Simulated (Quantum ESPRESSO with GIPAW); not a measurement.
# From a shielding tensor to span, skew and asymmetry: 1H in CH3I

A GIPAW calculation (PBEsol, plane-wave PAW, Quantum ESPRESSO with GIPAW in a patched development version; no macroscopic shape term) gives this shielding tensor, in ppm and Cartesian axes, for one H site of CH3I (atom 9; bound to C; site symmetry 1):

```
     16.882       -1.582       -0.982
     -1.582       23.586       -4.948
     -1.298       -5.507       21.770
```

The cell is the Pnma form of a database entry, atoms relaxed, static and at 0 K, with no spin-orbit coupling beside its heavy atoms.

Reference lines, from the same functional and files: 1H: δ = (29.71 − σ) / 1.204, zero at TMS, fitted to 11 measured values, from Ca(BH4)2, Ca(OH)2, CsH2PO4, LiBH4, LiH, MgH2, NaH, NaOH and NH4H2PO4, with a scatter of 0.61 ppm r.m.s., with σ taken with the shape term of a sphere (6.4 ppm here). Kinds of site that fitted badly were split off after the misses were seen, so the scatter is that of the points kept.

**Task.** Find the isotropic shielding, the principal values, span and skew, and the reduced anisotropy and asymmetry, and turn them into shifts.

1. The isotropic value is a third of the trace: (16.882 + 23.586 + 21.770) / 3 = 20.75 ppm.

2. Line positions depend to first order on the symmetric part alone, (σ + σᵀ)/2. The antisymmetric part, at most 0.28 ppm here, drops out. Less the isotropic value, the symmetric part is

```
     -3.864       -1.582       -1.140
     -1.582        2.840       -5.228
     -1.140       -5.228        1.024
```

3. For this traceless matrix D, let p = tr(D²)/6 = 14.38 and q = det(D)/2 = 34.62. With φ = arccos(q / p^(3/2)) / 3 = 16.87°, the eigenvalues are 2√p cos(φ + 120°·m): 7.26, -1.72 and -5.54. So σ11 = 15.21, σ22 = 19.02 and σ33 = 28.00 ppm.

4. Span Ω = σ33 − σ11 = 12.79 ppm. Skew κ = 3(σ_iso − σ22)/Ω = 0.40.

5. In the Haeberlen order, zz is the value farthest from σ_iso (28.00), yy the nearest (19.02). The reduced anisotropy is σ_zz − σ_iso = 7.26 ppm and η = (σ_yy − σ_xx)/(σ_zz − σ_iso) = 0.53.

6. On the shift scale δ = (29.71 − σ − 6.41) / 1.204: δ_iso = 2.12 ppm, δ11 = 6.72, δ22 = 3.56, δ33 = -3.90 ppm. From the shielding alone, a static powder pattern of a rigid site has its edges at δ11 and δ33 and its peak at δ22; dipolar couplings among these abundant spins would blur it. The line's scatter, 0.61 ppm, is the least error to expect on δ_iso. The slope was fitted to isotropic values, so its use on principal values is an assumption. The sphere's term is a rough estimate taken as isotropic; its anisotropy can move the principal values by a few ppm, most in hexagonal and trigonal cells, where this build's susceptibility is unreliable.

Measured cost of this study's runs, whether or not they are used above (PBEsol, H3CI, 20 atoms, k-mesh 5×3×3, cutoff 55 Ry), all on 4 MPI ranks of Arm Neoverse V1, shared host:

| program | run | wall time |
| --- | --- | --- |
| Quantum ESPRESSO's pw.x | SCF | 1.7 min |
| Quantum ESPRESSO's gipaw.x | NMR shieldings | 13 min |

Each time is that of one step. Some steps read the files of earlier runs, which need not all be listed here.

[Banner, clock, file and message-heading lines were taken out of the pw.x and gipaw.x logs.]

[Logs are printed without paths, hosts, clocks, repeated set-up lines and the standing remarks that a program may print on its own settings, such as how far it seeks lower states.]

[Hosts, paths, dates, database ids (printed as entryN), source tags and the programs' standing remarks are cut or masked in the printed files.]

[This study's Quantum ESPRESSO runs used a patched development version (8.0dev).]
